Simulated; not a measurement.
# GdCo2Si2: parallel and opposed starts

A self-consistent run ends on one state, which hangs on the start. Several orders of GdCo2Si2 are therefore started and their energies compared.

Main program and level: unnamed code; PBEsol with U = 6 eV on Gd f; plane-wave spin-polarised DFT, collinear, default PAW files, self-consistent single point.

Report form: the programs' logs are mostly left out.

## Step 1: Starting point

It takes space group I4/mmm (No. 139, tetragonal). Conventional cell: a = 3.871 Å, b = 3.871 Å, c = 9.767 Å, α = 90.00°, β = 90.00°, γ = 90.00°. Nearest to Gd lie 10 Si at 3.02 to 3.61 Å and 8 Co at 3.12 Å. Co has 4 Si at 2.26 Å and 4 Co at 2.74 Å and 4 Gd at 3.12 Å nearest. Nearest to Si lie 4 Co at 2.26 Å and 5 Si at 2.55 to 3.60 Å and 5 Gd at 3.02 to 3.61 Å. Farther neighbours are not listed.

## Step 2: Order 1, typed as ferro +++

The first start has every moment pointing the same way.

Input file input.yaml:

```yaml
crystal:
  lattice:
    - [-1.9353156923, 1.9353156923, 4.8835416174]
    - [1.9353156923, -1.9353156923, 4.8835416174]
    - [1.9353156923, 1.9353156923, -4.8835416174]
  atoms:
    - { symbol: Gd, position: [0.0, 0.0, 0.0], spin: 7.0 }
    - { symbol: Co, position: [0.25, 0.75, 0.5], spin: 2.0 }
    - { symbol: Co, position: [0.75, 0.25, 0.5], spin: 2.0 }
    - { symbol: Si, position: [0.36951624, 0.36951624, 0.0] }
    - { symbol: Si, position: [0.63048376, 0.63048376, 0.0] }
magnetization:
  spin_polarized: true
kpoints:
  mp_grid: { grid: [14, 14, 14] }
hamiltonian:
  xc: pbesol
  hubbard: { sites: [{ species: Gd, l: f, u_eff: 6.0 }] }
scf:
  occupations: { method: fermi_dirac, width: 0.05 }
  lower_state_search: "off"
checkpoint:
  write: ground.run
  compress: false
  write_wavefunctions: false
  write_every: 100000
```

On the command line:

```console
> dft run input.yaml --threads 8 --pin off --max-ram 15360MiB --backend cpu --events-out ev --progress --plain --runs-dir out
```

It took 21 s on 8 threads of Arm Neoverse V2, shared host; peak memory 1.5 GiB.

Site moment by atom:

```
atom  site moment (μB)
 Gd1              7.06
 Co2              0.01
 Co3              0.01
 Si4             -0.01
 Si5             -0.01
```

The run ends ferromagnetic, with moments up to 7.06 μB; some typed moments fell under 0.15 μB.

## Step 3: Order 2, typed as antiferro q=(1/2,1/2,1/2) +−+−−+

Wavevectors q are in fractions of the reciprocal vectors of the first cell as typed.

Now an order with opposed moments, at the same cutoff and smearing.

The cell is doubled to 10 atoms to hold this order.

input.yaml, the sections that differ from step 2:

```yaml
crystal:
  lattice:
    - [-3.8706313846, 3.8706313846, 9.7670832348]
    - [0.0, 0.0, 9.7670832348]
    - [0.0, 3.8706313846, 0.0]
  atoms:
    - { symbol: Gd, position: [0.0, 0.0, 0.0], spin: 7.0 }
    - { symbol: Gd, position: [0.5, 0.0, 0.0], spin: -7.0 }
    - { symbol: Co, position: [0.5, 0.75, 0.5], spin: 2.0 }
    - { symbol: Co, position: [0.0, 0.75, 0.5], spin: -2.0 }
    - { symbol: Co, position: [0.0, 0.25, 0.5], spin: -2.0 }
    - { symbol: Co, position: [0.5, 0.25, 0.5], spin: 2.0 }
    - { symbol: Si, position: [0.0, 0.36951624, 0.0] }
    - { symbol: Si, position: [0.5, 0.36951624, 0.0] }
    - { symbol: Si, position: [0.0, 0.63048376, 0.0] }
    - { symbol: Si, position: [0.5, 0.63048376, 0.0] }
kpoints:
  mp_grid: { grid: [7, 14, 14] }
# magnetization, hamiltonian, scf, checkpoint: as in step 2
```

Run time: 1.8 min. Hardware: 8 threads; peak memory 5 GiB; 14 min of CPU time.

Site moment by atom:

```
atom  site moment (μB)
 Gd1              7.09
 Gd2             -7.09
 Co3              0.00
 Co4              0.00
 Co5              0.00
 Co6              0.00
 Si7              0.00
 Si8              0.00
 Si9              0.00
Si10              0.00
```

The run ends antiferromagnetic, with moments up to 7.09 μB; some typed moments fell under 0.15 μB, 2.23 meV an atom below the first run in free energy.

## Step 4: Run 3 (antiferro q=(0,1/2,0) +−−++−)

A self-consistent run from these starting moments shows which magnetic state they lead to.

This order needs a doubled cell of 10 atoms.

This run holds the same structure in another cell (a 11.196 → 5.598 Å, b 9.767 → 11.196 Å, c 3.871 → 5.598 Å, α 90.0 → 139.6°, β 69.8 → 139.6°, γ 29.3 → 58.5°).

input.yaml, the sections that differ from step 3:

```yaml
crystal:
  lattice:
    - [-1.9353156923, 1.9353156923, 4.8835416174]
    - [3.8706313846, -3.8706313846, 9.7670832348]
    - [1.9353156923, 1.9353156923, -4.8835416174]
  atoms:
    - { symbol: Gd, position: [0.0, 0.0, 0.0], spin: 7.0 }
    - { symbol: Gd, position: [0.0, 0.5, 0.0], spin: -7.0 }
    - { symbol: Co, position: [0.25, 0.375, 0.5], spin: -2.0 }
    - { symbol: Co, position: [0.25, 0.875, 0.5], spin: 2.0 }
    - { symbol: Co, position: [0.75, 0.125, 0.5], spin: 2.0 }
    - { symbol: Co, position: [0.75, 0.625, 0.5], spin: -2.0 }
    - { symbol: Si, position: [0.36951624, 0.18475812, 0.0] }
    - { symbol: Si, position: [0.36951624, 0.68475812, 0.0] }
    - { symbol: Si, position: [0.63048376, 0.31524188, 0.0] }
    - { symbol: Si, position: [0.63048376, 0.81524188, 0.0] }
kpoints:
  mp_grid: { grid: [14, 7, 14] }
# magnetization, hamiltonian, scf, checkpoint: as in step 3
```

Elapsed: 82 s, on 8 threads; peak memory 6.3 GiB.

Site moment by atom:

```
atom  site moment (μB)
 Gd1              7.06
 Gd2             -7.06
 Co3              0.01
 Co4             -0.01
 Co5             -0.01
 Co6              0.01
 Si7              0.00
 Si8              0.00
 Si9              0.00
Si10              0.00
```

The run ends antiferromagnetic, with moments up to 7.06 μB; some typed moments fell under 0.15 μB, 0.0725 meV an atom above the first run in free energy.

## Step 5: Order 4, typed as antiferro q=(0,1/2,0) +−+−+−

The cell is doubled to 10 atoms to hold this order.

Changes to input.yaml since step 4:

```diff
@@ -8,4 +8,4 @@
     - { symbol: Gd, position: [0.0, 0.5, 0.0], spin: -7.0 }
-    - { symbol: Co, position: [0.25, 0.375, 0.5], spin: -2.0 }
-    - { symbol: Co, position: [0.25, 0.875, 0.5], spin: 2.0 }
+    - { symbol: Co, position: [0.25, 0.375, 0.5], spin: 2.0 }
+    - { symbol: Co, position: [0.25, 0.875, 0.5], spin: -2.0 }
     - { symbol: Co, position: [0.75, 0.125, 0.5], spin: 2.0 }
```

Elapsed: 2.4 min, on 8 threads; peak memory 6.1 GiB.

The run ends antiferromagnetic, with moments up to 7.06 μB; some typed moments fell under 0.15 μB, 0.0725 meV an atom above the first run in free energy.

## Step 6: Order 5, typed as antiferro q=(0,1/2,0) +−+−−+

The cell is doubled to 10 atoms to hold this order.

Changes to input.yaml since step 5:

```diff
@@ -10,4 +10,4 @@
     - { symbol: Co, position: [0.25, 0.875, 0.5], spin: -2.0 }
-    - { symbol: Co, position: [0.75, 0.125, 0.5], spin: 2.0 }
-    - { symbol: Co, position: [0.75, 0.625, 0.5], spin: -2.0 }
+    - { symbol: Co, position: [0.75, 0.125, 0.5], spin: -2.0 }
+    - { symbol: Co, position: [0.75, 0.625, 0.5], spin: 2.0 }
     - { symbol: Si, position: [0.36951624, 0.18475812, 0.0] }
```

Elapsed: 69 s, on 8 threads; peak memory 6.3 GiB.

The run ends antiferromagnetic, with moments up to 7.06 μB; some typed moments fell under 0.15 μB, 0.0725 meV an atom above the first run in free energy.

## Step 7: Run 6 (antiferro q=(0,0,1/2) +−+−−+)

This order needs a doubled cell of 10 atoms.

This run holds the same structure in another cell (b 11.196 → 5.598 Å, c 5.598 → 11.196 Å).

input.yaml, the sections that differ from step 6:

```yaml
crystal:
  lattice:
    - [-1.9353156923, 1.9353156923, 4.8835416174]
    - [1.9353156923, -1.9353156923, 4.8835416174]
    - [3.8706313846, 3.8706313846, -9.7670832348]
  atoms:
    - { symbol: Gd, position: [0.0, 0.0, 0.0], spin: 7.0 }
    - { symbol: Gd, position: [0.0, 0.0, 0.5], spin: -7.0 }
    - { symbol: Co, position: [0.25, 0.75, 0.25], spin: 2.0 }
    - { symbol: Co, position: [0.25, 0.75, 0.75], spin: -2.0 }
    - { symbol: Co, position: [0.75, 0.25, 0.25], spin: -2.0 }
    - { symbol: Co, position: [0.75, 0.25, 0.75], spin: 2.0 }
    - { symbol: Si, position: [0.36951624, 0.36951624, 0.0] }
    - { symbol: Si, position: [0.36951624, 0.36951624, 0.5] }
    - { symbol: Si, position: [0.63048376, 0.63048376, 0.0] }
    - { symbol: Si, position: [0.63048376, 0.63048376, 0.5] }
kpoints:
  mp_grid: { grid: [14, 14, 7] }
# magnetization, hamiltonian, scf, checkpoint: as in step 6
```

It took 87 s on 8 threads; peak memory 6.7 GiB.

The run ends antiferromagnetic, with moments up to 7.08 μB; some typed moments fell under 0.15 μB, 1.27 meV an atom below the first run in free energy.

## Step 8: Ranking

Lowest of the starts tried; no proof of the ground state; magnetic atoms are those with over 0.25 μB in the lowest state with moments; «order kept» is no where a typed moment turned over or fell under 0.15 μB. Ranking, by row:

```
                     typed order        final state  order kept  energy over the lowest (meV an atom)  energy (meV a magnetic atom)  largest moment (μB)  net moment (μB a cell)  atoms
antiferro q=(1/2,1/2,1/2) +-+--+  antiferromagnetic          no                                     0                             0                7.086                       0     10
    antiferro q=(0,0,1/2) +-+--+  antiferromagnetic          no                                 0.953                         4.763                7.076                       0     10
                       ferro +++      ferromagnetic          no                                 2.226                         11.13                7.062                   7.195      5
    antiferro q=(0,1/2,0) +-+-+-  antiferromagnetic          no                                 2.298                         11.49                7.058                       0     10
    antiferro q=(0,1/2,0) +-+--+  antiferromagnetic          no                                 2.298                         11.49                7.058                       0     10
    antiferro q=(0,1/2,0) +--++-  antiferromagnetic          no                                 2.298                         11.49                7.058                       0     10
```

## Step 9: Results

```json
{"lowest state found": "antiferromagnetic (typed antiferro q=(1/2,1/2,1/2) +−+−−+)", "largest site moment in that state": "7.09 μB", "net moment a cell in that state": "0 μB", "next state": "antiferromagnetic, 4.76 meV a magnetic atom higher"}
```

**Reading.** Of the runs that finished, the antiferromagnetic state from the start «antiferro q=(1/2,1/2,1/2) +−+−−+» lies lowest, with moments up to 7.09 μB, 4.8 meV a magnetic atom below the next, another antiferromagnetic state.

**Limits.** Only free energies at a smearing of 0.05 eV are compared; with states at the Fermi level the differences shift at zero width. Only 4 distinct collinear end states were compared; further patterns, canted and longer-period orders are not in the ranking. The cell is a computed entry of a database, at its computed volume; whether it is the phase that this substance takes at low temperature was not checked, so the results belong to this structure alone. The program's own search for lower states was off in the run that this rests on. The 4f shell is half filled, so it carries no orbital moment to first order.

[Logs and program files are shortened in this print: banners, set-up blocks, solver, clock and traceback lines can be left out without a mark of their own.]

[Logs are printed without paths, hosts, clocks, repeated set-up lines and the standing remarks that a program may print on its own settings, such as how far it seeks lower states.]

[Hosts, paths, dates, database ids (printed as entryN), source tags and the programs' standing remarks are cut or masked in the printed files.]

[Where a cell is said to come from a database of computed structures, the database is the Materials Project.]
